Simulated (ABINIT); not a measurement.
Two runs on Ba2SrWO6 (R-3).

Symmetry: R-3, No. 148, trigonal system. The conventional cell has a = 6.218 Å, b = 6.218 Å, c = 14.905 Å, α = 90.00°, β = 90.00°, γ = 120.00°. Nearest to Ba lie 12 O at 2.75 to 3.50 Å. Nearest to Sr lie 6 O at 2.46 Å. Nearest to W lie 6 O at 1.97 Å. Nearest to O lie 1 W at 1.97 Å and 1 Sr at 2.46 Å and 4 Ba at 2.75 to 3.50 Å. Farther neighbours and most contacts between anions are not listed.

```
Ba Sr W O
1.0
     3.10887    1.79490    4.96825
    -3.10887    1.79490    4.96825
     0.00000   -3.58981    4.96825
Ba Sr W O
2 1 1 6
Direct
  0.74683 0.74683 0.74683
  0.25317 0.25317 0.25317
  0.00000 0.00000 0.00000
  0.50000 0.50000 0.50000
  0.78226 0.28590 0.66072
  0.71410 0.33928 0.21774
  0.28590 0.66072 0.78226
  0.66072 0.78226 0.28590
  0.33928 0.21774 0.71410
  0.21774 0.71410 0.33928
```

The cell and positions are those that the Materials Project relaxed with its own functionals (PBE, PBE+U or r2SCAN), kept fixed. Spin-orbit coupling is left out unless a run names it.

The first (ABINIT, G0W0 on PBEsol, norm-conserving files, 2×2×2 mesh, 194 bands, screening to 130.6 eV, Godby-Needs plasmon pole) moved the gap on the mesh from 2.84 eV to 4.51 eV.

**Question.** What gap does the second give (ABINIT, evGW0 on PBEsol, norm-conserving files, 2×2×2 mesh, 194 bands, screening to 130.6 eV, Godby-Needs plasmon pole, carried to self-consistency)?

4.74 eV, that is +0.23 eV from the first. Updating the levels in G widens the gap a little.

The 2×2×2 mesh is coarse for this cell, which bears on the long-range parts of exchange and screening.

The many-body steps are scalar-relativistic: spin-orbit coupling is not in them.

Wall times in the study that this comes from, which may hold more runs than are used here (ABINIT, PBEsol, Ba2SrWO6, 10 atoms, cutoff 36 Ha), all on 8 MPI ranks of Arm Neoverse V2, shared host:

| run | k-mesh | bands | screening cutoff | frequencies | runs | wall time |
| --- | --- | --- | --- | --- | --- | --- |
| SCF | 4×4×4 | – | – | – | 1 | 1.9 min |
| states at fixed density | 2×2×2 | 212 | – | – | 1 | 4.7 min |
| screening | 2×2×2 | 194 | 4.8 Ha | plasmon pole | 1 | 3.2 min |
| G0W0 self-energy | 2×2×2 | 194 | 4.8 Ha | plasmon pole | 1 | 32 s |
| evGW0 self-energy, one cycle | 2×2×2 | 194 | 4.8 Ha | plasmon pole | 3 | 4.2 to 5.5 min each |

Each time is that of one step. Some steps read the files of earlier runs, which need not all be listed here.

[Paths, hosts, dates, memory and timing lines, banners, echoed tables and standing remarks are left out of the program output.]

[Logs are printed without paths, hosts, clocks, repeated set-up lines and the standing remarks that a program may print on its own settings, such as how far it seeks lower states.]

[Runs of the session that timed out or met a known fault of the program may be left out.]

[Hosts, paths, dates, database ids (printed as entryN), source tags and the programs' standing remarks are cut or masked in the printed files.]

[G0W0 gaps are taken among the corrected bands and points alone; a level outside them can change the order at an edge.]

[Where the unnamed code stands beside ABINIT at settings called matched, ABINIT's density can come from a denser mesh and the files from another edition; pairs whose starting gaps differed by over 0.03 eV were left out, so agreement reads better than it is.]
